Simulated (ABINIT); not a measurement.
MgTe (Fm-3m), treated twice.

```xyz
2
Lattice="0.0000 2.9724 2.9724 2.9724 0.0000 2.9724 2.9724 2.9724 0.0000" Properties=species:S:1:pos:R:3 pbc="T T T"
Mg    0.0000    0.0000    0.0000
Te    2.9724    2.9724    2.9724
```

The cell and positions are those that the Materials Project relaxed with its own functionals (PBE, PBE+U or r2SCAN), kept fixed. This is not the form that MgTe usually takes at ambient conditions. Spin-orbit coupling is left out unless a run names it.

The first (ABINIT, G0W0 on LDA, norm-conserving files, 4×4×4 mesh, 80 bands, screening to 130.6 eV, Godby-Needs plasmon pole) moved the gap on the mesh from 0.36 eV to 1.08 eV.

**Question.** What gap does the second give (ABINIT, evGW0 on LDA, norm-conserving files, 4×4×4 mesh, 80 bands, screening to 130.6 eV, Godby-Needs plasmon pole, carried to self-consistency)?

1.18 eV, that is +0.10 eV from the first. Updating the levels in G widens the gap a little.

The 4×4×4 mesh is coarse for this cell, which bears on the long-range parts of exchange and screening.

The many-body steps are scalar-relativistic: spin-orbit coupling is not in them.

Wall times in the study that this comes from, which may hold more runs than are used here (ABINIT, LDA, MgTe, 2 atoms, cutoff 39 Ha), all on 8 MPI ranks of Arm Neoverse V1, shared host:

| run | k-mesh | bands | screening cutoff | frequencies | runs | wall time |
| --- | --- | --- | --- | --- | --- | --- |
| SCF | 6×6×6 | – | – | – | 1 | 8.8 s |
| states at fixed density | 4×4×4 | 88 | – | – | 1 | 9.9 s |
| screening | 4×4×4 | 80 | 4.8 Ha | plasmon pole | 1 | 14 s |
| G0W0 self-energy | 4×4×4 | 80 | 4.8 Ha | plasmon pole | 1 | 5 s |
| evGW0 self-energy, one cycle | 4×4×4 | 80 | 4.8 Ha | plasmon pole | 3 | 44 to 45 s each |

Each time is that of one step. Some steps read the files of earlier runs, which need not all be listed here.

[Paths, hosts, dates, memory and timing lines, banners, echoed tables and standing remarks are left out of the program output.]

[Logs are printed without paths, hosts, clocks, repeated set-up lines and the standing remarks that a program may print on its own settings, such as how far it seeks lower states.]

[Runs of the session that timed out or met a known fault of the program may be left out.]

[Hosts, paths, dates, database ids (printed as entryN), source tags and the programs' standing remarks are cut or masked in the printed files.]

[G0W0 gaps are taken among the corrected bands and points alone; a level outside them can change the order at an edge.]

[Where the unnamed code stands beside ABINIT at settings called matched, ABINIT's density can come from a denser mesh and the files from another edition; pairs whose starting gaps differed by over 0.03 eV were left out, so agreement reads better than it is.]
